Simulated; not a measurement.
# ZnP2O6 (C2/c): V_O (site 1), q = +1, part 2 of 2

Aim: the structure, spin and electronic states of V_O (site 1) in ZnP2O6 (C2/c) with charge +1. The model is a cell of 72 host atoms with 1 O taken out.

Plane-wave PAW DFT, PBEsol; relaxation and single points of a defect supercell at fixed charge in a uniform background.

So far: The structure; Relaxation, PBEsol.

## Step 2: Relaxation, PBEsol (continued)

Level of this step: plane-wave PAW DFT, PBEsol; relaxation of all atoms of a defect supercell at fixed charge in a uniform background.

Step by step:

| step | energy less that of the first step (eV) | largest force component (eV/Å) |
| --- | --- | --- |
| 1 | 0.0000 | 4.9387 |
| 2 | -1.8144 | 2.8848 |
| 3 | -2.9784 | 1.3244 |
| 4 | -2.9872 | 1.5303 |
| 5 | -3.0214 | 0.8003 |
| 6 | -3.1136 | 0.2948 |
| 7 | -3.1510 | 0.0526 |
| 8 | -3.1527 | 0.0183 |

The atoms that moved most (Å, from the sites as typed, ahead of the random displacement, the mean shift of all atoms taken out):

| atom | dx | dy | dz | length |
| --- | --- | --- | --- | --- |
| Zn3 | -0.118 | 0.152 | 0.052 | 0.199 |
| Zn6 | -0.040 | -0.027 | -0.178 | 0.184 |
| O38 | -0.045 | 0.016 | 0.160 | 0.167 |
| P13 | 0.135 | -0.025 | 0.067 | 0.153 |
| O70 | 0.065 | -0.068 | -0.109 | 0.143 |
| O29 | 0.070 | -0.040 | 0.113 | 0.139 |
| O50 | 0.103 | 0.058 | 0.011 | 0.118 |
| O69 | -0.032 | -0.094 | 0.062 | 0.117 |

The largest force component ends at 0.0183 eV/Å, within the tolerance of 0.02 eV/Å. The energy fell by 3.15 eV, counted from the randomly displaced start.

Neighbours of the ideal centre at the end:

| atom | distance (Å) |
| --- | --- |
| P13 | 1.666 |
| Zn6 | 2.231 |
| Zn3 | 2.412 |
| O61 | 2.597 |
| O50 | 2.626 |
| O67 | 2.658 |
| O70 | 2.666 |
| O29 | 2.703 |
| O69 | 2.713 |

## Step 3: Single point on the relaxed structure

The relaxed structure is kept and the sampling changed to a 2×2×2 shifted mesh. This run also reports how far each state near the gap is spread, and the spin density at the nuclei.

The sampling is now a 2×2×2 shifted mesh.

Contents of qp1_M1.point/input.yaml:

```yaml
crystal:
  checkpoint: "../qp1_M1.relax.run"
  host: checkpoint
total_charge: 1
basis:
  ecutwfc: 420
  xc_grid: 2
hamiltonian:
  xc: pbesol
kpoints:
  mp_grid: { grid: [2, 2, 2], shift: [0.5, 0.5, 0.5] }
magnetization:
  spin_polarized: true
  initial_magnetization: 1
  spin_locking: { lock_magnetization: hard }
scf:
  occupations: { method: fermi_dirac, width: 0.01 }
  max_iter: 100
output:
  forces: true
  eigenvalues: true
  charged_corrections:
    epsilon: [2.92, 3.0, 2.95]
    static_epsilon: [[6.07, 0.0, -0.33], [0.0, 7.97, 0.0], [-0.33, 0.0, 7.91]]
    defect_position: [0.479477, 0.676018, 0.447377]
  eigenstates: { localisation: true }
  populations: true
  efg: {}
checkpoint:
  read: "../qp1_M1.relax.run"
  write: "../qp1_M1.point.run"
  compress: false
  write_wavefunctions: false
  write_every: 100000
```

Run with:

```console
dft run input.yaml --threads 4 --pin off --max-ram 7536MiB --backend cpu --events-out ev --progress --plain --runs-dir out
```

Numbers of over 12 decimals in the logs are rounded to 6 here.

Log:

```text
[...]
crystal.checkpoint: the structure is that of <dir>, a `relax` run, at its step 8: its result, under pbesol at a charge of 1 e; 71 atoms read, 0 with a starting moment; crystal.structure_sha256 for this input is
[...]
Crystal: 71 atoms, lattice volume = 823.122 Å³
Basis set: ecut = 420 eV, 16069 PW (Γ), exchange–correlation on 144×128×180 points (8 copies of the dense FFT grid, shifted against one another)
Bands: 300, of which v1, the nominal top of the filled ones, is band 229 counted from 1 (228 counted from 0)
Symmetry: 1 space group operations
[...]
k-points: 4 of 8 (time reversal used)
[...]
Stability of the state it starts from, as read at its close in the collinear treatment: not read negative (Ritz values of 1 − χ₀K, real part plus size of imaginary part, from 1.0 to 1.1, by its mixing steps under no symmetry); [...]
Starting moments: Σ|m| = 1 μB on 71 of 71 sites; this step starts from the density that it was given
[...]
iter 1 solved again at ethr=3.33e-7 eV; its pass at ethr=3.10e-3 eV (dr2=1.52e-3 eV) is discarded
[...]
SCF iter   6: F=-64478.885057 eV  HF=-64478.885057 eV  |F-HF|=1.84e-9  |Δ(HF+E_count)|=   1.74e-8  Δρ=7.30e-7 (↑6.77e-7 ↓7.30e-7)  dr2=1.57e-8  dr2_m=1.74e-10  M=1.000 μB ∫|m|=1.041 μB  ethr=2.19e-11  ⟨swp⟩=4.5  Hψ=6593  notcnv=0
SCF 1 converged in 6 iterations: F = -64478.885057 eV  dr2 = 1.57e-8
[...]
SCF converged after 6 iterations
[...]
Magnetization: 1.0000 μB (229.0000 up, 228.0000 down)
Absolute magnetization: 1.0482 μB (∫|ρ↑−ρ↓|, with the PAW one-centre terms)
[...]
Per-site moments (μB) at R_I (Å): [(0.013233, 0.830472), (8.599193364121379e-5, 0.817598), (0.00220593, 0.789889), [... 68 left out ...]
Free energy (F): -64478.885057 eV
[...]
Internal energy: -64478.885057 eV  (E = F + TS)
E sigma→0 (E₀):  -64478.885057 eV
Fermi energy:    5.206386 (↑ 6.941566, ↓ 5.027286) eV
[...]
--- Forces (eV/Å), atoms counted from 1 ---
  atom   1  Zn     0.00804393    -0.01159197     0.00129337
  atom   2  Zn    -0.00372464     0.01117359    -0.01176178
  atom   3  Zn     0.00633305    -0.00536068    -0.00459091
  [... 2 atoms left out ...]
  atom   6  Zn     0.01455699     0.00231835     0.00679895
  [... 6 atoms left out ...]
  atom  13  P     -0.02193860     0.02014017     0.00542092
  [... 15 atoms left out ...]
  atom  29  O      0.00325197    -0.00894159    -0.00260937
  [... 8 atoms left out ...]
  atom  38  O     -0.00765647     0.00380956     0.00735316
  [... 11 atoms left out ...]
  atom  50  O     -0.00154031    -0.00032143     0.00097672
  [... 10 atoms left out ...]
  atom  61  O      0.00205011     0.00503111    -0.00020557
  [... 5 atoms left out ...]
  atom  67  O      0.00392074     0.00566419    -0.00516643
  [... 1 atom left out ...]
  atom  69  O      0.00628385    -0.00200344    -0.00884029
  atom  70  O     -0.00063117    -0.00699828    -0.00930932
  [... 1 atom left out ...]
  max |Σ_I F_I| component: 1.99e-5 eV/Å
--- PAW observables at the nuclei: V_zz in 10²¹ V/m², potentials from the cell's mean, atoms counted from 1 ---
  [... 4 lines on atoms farther from the defect left out ...]
  atom   3  Zn V_zz =    -3.182999   η = 0.7962   by run symmetry: allowed
            electrostatic potential = -3941.604477 V   contact ρ = 166243.655506 e/Å³   contact ρ_s (e/Å³): all electrons +0.009634, valence +0.013186
  [... 4 lines on atoms farther from the defect left out ...]
  atom   6  Zn V_zz =    +5.988242   η = 0.1371   by run symmetry: allowed
[...]
atom  13  P  V_zz =    -6.541432   η = 0.4860   by run symmetry: allowed
[...]
atom  29  O  V_zz =    +9.440956   η = 0.4928   by run symmetry: allowed
[...]
atom  38  O  V_zz =   +10.654430   η = 0.0874   by run symmetry: allowed
[...]
atom  50  O  V_zz =   +13.241665   η = 0.5288   by run symmetry: allowed
[...]
atom  61  O  V_zz =   +13.517894   η = 0.5465   by run symmetry: allowed
[...]
atom  67  O  V_zz =    +9.400219   η = 0.7798   by run symmetry: allowed
[...]
atom  69  O  V_zz =    +9.146803   η = 0.6708   by run symmetry: allowed
[...]
atom  70  O  V_zz =    +9.469266   η = 0.4766   by run symmetry: allowed
[...]
--- Charged-cell corrections in eV (Makov–Payne, q = +1.000 e, ε = [2.920, 3.000, 2.950] of the electrons, [[6.070, 0.000, -0.330], [0.000, 7.970, 0.000], [-0.330, 0.000, 7.910]] with the ions) ---
[...]
F Makov-Payne    = n/a  (the rows are of the electrons' constant alone; dft place-levels tells what screens the charge)
[...]
--- Band table (eV; the first three rows and the last of 8) ---
[...]
[... further k-points left out ...]
--- Löwdin populations: 71 sites ---
  site symbol       q [e]    m [muB]
     0     Zn     10.4732     0.0146
     1     Zn     10.4795     0.0000
     2     Zn     10.4789     0.0043
  [... 2 atoms left out ...]
     5     Zn     10.4831     0.0079
  [... 6 atoms left out ...]
    12      P      3.3142     0.5429
  [... 15 atoms left out ...]
    28      O      6.7700     0.1519
  [... 8 atoms left out ...]
    37      O      6.8807     0.0085
  [... 11 atoms left out ...]
    49      O      6.6763     0.0905
  [... 10 atoms left out ...]
    60      O      6.6753     0.0890
  [... 5 atoms left out ...]
    66      O      6.8913     0.0019
  [... 1 atom left out ...]
    68      O      6.8860     0.0023
    69      O      6.8941     0.0022
  [... 1 atom left out ...]
  spilling = 0.015226 (of n_electrons = 457.000000)
```

The job ended after 2.4 min (4 threads of Arm Neoverse V2, shared host; peak memory 4.9 GiB; 9.2 min of CPU time).

In the SCF lines HF is the Harris–Foulkes energy and dr2 the Hartree energy of the density residual, in eV; the loop may stop once dr2 is under the threshold and the program's other checks hold. Hψ counts applications of the Hamiltonian.

Under PBEsol at a 2×2×2 shifted mesh the largest force component on this structure is 0.02 eV/Å.

States next to the filling edge at the first k-point, on the run's own zero (eigenstates.tsv). The participation number counts the atoms that a state is spread over, of 71; bands count from 0.

| spin | band | energy (eV) | occupation | participation | largest share on | share |
| --- | --- | --- | --- | --- | --- | --- |
| down | 222 | 4.021 | 1.00 | 32.1 | O65 | 0.07 |
| down | 223 | 4.082 | 1.00 | 34.5 | O68 | 0.06 |
| down | 224 | 4.106 | 1.00 | 33.0 | O36 | 0.06 |
| down | 225 | 4.122 | 1.00 | 28.0 | O27 | 0.08 |
| down | 226 | 4.165 | 1.00 | 39.3 | O30 | 0.06 |
| down | 227 | 4.229 | 1.00 | 26.8 | O45 | 0.08 |
| down | 228 | 5.831 | 0.00 | 3.8 | P13 | 0.47 |
| down | 229 | 9.356 | 0.00 | 42.1 | Zn6 | 0.09 |
| down | 230 | 10.157 | 0.00 | 22.1 | Zn6 | 0.14 |
| down | 231 | 10.524 | 0.00 | 30.7 | Zn6 | 0.10 |
| down | 232 | 10.687 | 0.00 | 43.3 | P13 | 0.06 |
| up | 223 | 4.076 | 1.00 | 34.0 | O68 | 0.06 |
| up | 224 | 4.102 | 1.00 | 32.3 | O36 | 0.06 |
| up | 225 | 4.119 | 1.00 | 28.0 | O27 | 0.08 |
| up | 226 | 4.162 | 1.00 | 39.1 | O30 | 0.06 |
| up | 227 | 4.226 | 1.00 | 26.1 | O45 | 0.08 |
| up | 228 | 4.571 | 1.00 | 5.3 | P13 | 0.37 |
| up | 229 | 9.293 | 0.00 | 35.4 | Zn6 | 0.11 |
| up | 230 | 10.066 | 0.00 | 22.8 | Zn6 | 0.14 |
| up | 231 | 10.436 | 0.00 | 27.4 | Zn3 | 0.10 |
| up | 232 | 10.637 | 0.00 | 30.4 | P13 | 0.10 |
| up | 233 | 10.879 | 0.00 | 42.8 | Zn8 | 0.05 |

Under PBEsol at the first k-point of a 2×2×2 shifted mesh, the highest filled state is spin up, spread over 5 of 71 atoms, and the lowest empty one, 1.26 eV above it, is spin down, spread over 4 of 71 atoms.

Löwdin populations of the atoms near the centre, and their excess over far atoms of the same element, which can also hold differences between inequivalent host sites (the log counts sites from 0):

| atom | distance from the centre (Å) | electrons | excess |
| --- | --- | --- | --- |
| P13 | 1.67 | 3.314 | 0.491 |
| Zn6 | 2.23 | 10.483 | 0.006 |
| Zn3 | 2.41 | 10.479 | 0.002 |
| O61 | 2.60 | 6.675 | -0.151 |
| O50 | 2.63 | 6.676 | -0.150 |
| O67 | 2.66 | 6.891 | 0.065 |
| O70 | 2.67 | 6.894 | 0.067 |
| O29 | 2.70 | 6.770 | -0.057 |

The largest moments in the atoms' spheres: O29 0.11, P13 0.08, O50 0.08, O61 0.08, Zn1 0.01, O38 0.01 μB.

Contact couplings A = (2/3) μ0 ge μB gN μN ρs / (2S h), for each element's most abundant magnetic isotope:

| atom | isotope | distance from the centre (Å) | contact spin density (e/Å³) | A (MHz) |
| --- | --- | --- | --- | --- |
| P13 | 31P | 1.67 | 7.33 | 1968.2 |
| O61 | 17O | 2.60 | 0.221 | -19.9 |
| O50 | 17O | 2.63 | 0.218 | -19.6 |
| O29 | 17O | 2.70 | 0.214 | -19.2 |
| Zn1 | 67Zn | 4.58 | 0.210 | 8.7 |
| O38 | 17O | 2.77 | 0.0839 | -7.5 |
| P22 | 31P | 3.86 | 0.0258 | 6.9 |
| P18 | 31P | 3.24 | -0.0243 | -6.5 |
| P19 | 31P | 3.25 | -0.0242 | -6.5 |
| O68 | 17O | 5.65 | 0.0450 | -4.0 |

From the caveats of place-levels on the PBEsol run of this state at a 2×2×2 shifted mesh, each cut to its opening words:

- charge +1 (1 μB): its displacements don't fall off away from the defect: farther atoms stand 0.043 Å off the host's places

## Step 4: What came out

* charge: +1
* total moment: 1.00 μB, locked in the input
* energy gained in the first finished relaxation of this state as set up: 3.15 eV, from the randomly displaced start
* largest displacement from the ideal sites: 0.20 Å
* atoms nearest to the centre: P 1.67, Zn 2.23, Zn 2.41, O 2.60, O 2.63, O 2.66, O 2.67, O 2.70, O 2.71 Å
* highest filled state at the first k-point: spin up, spread over 5 of 71 atoms
* lowest empty state at the first k-point: 1.26 eV above it, spin down, spread over 4 of 71 atoms
* largest contact hyperfine coupling: 1968 MHz (31P, P13)

**Reading.** At charge +1 the cell relaxes by 3.15 eV from its start (a figure that depends in part on that start) in its first finished relaxation; after the last one (PBEsol) atoms stand up to 0.20 Å from the ideal sites; at the first k-point the highest filled state is spread over 5 of 71 atoms and the lowest empty one lies 1.26 eV above it. place-levels (PBEsol) holds charge +1 at 1 μB, and puts (+2/+1) at 1.07 eV (no change of the lowest state) and (+1/0) at 0.79 eV (no change of the lowest state) above the valence top, with a gap of 4.82 eV. The energy fell by 3.153 eV from the randomly displaced start; against the sites as typed, Zn3 ends farthest off, by 0.20 Å, once the mean shift is taken out. Against a neutral run at the same places, place-levels reads the difference in charge as narrow (0.96 Å where it is widest against the cell, wide from 1.20 Å); the carrier so read can be that of either run. Limits: PBEsol makes the gap too small and tends to spread out bound carriers.

[Logs are printed without paths, hosts, clocks, repeated set-up lines and the standing remarks that a program may print on its own settings, such as how far it seeks lower states.]

[Hosts, paths, dates, database ids (printed as entryN), source tags and the programs' standing remarks are cut or masked in the printed files.]

[A defect's name tells the site on which it was built; relaxed atoms can leave that site.]

[For some hosts the program warned that the k-mesh of the response run may be too coarse for force constants and the static dielectric constant; such warnings are not shown here.]
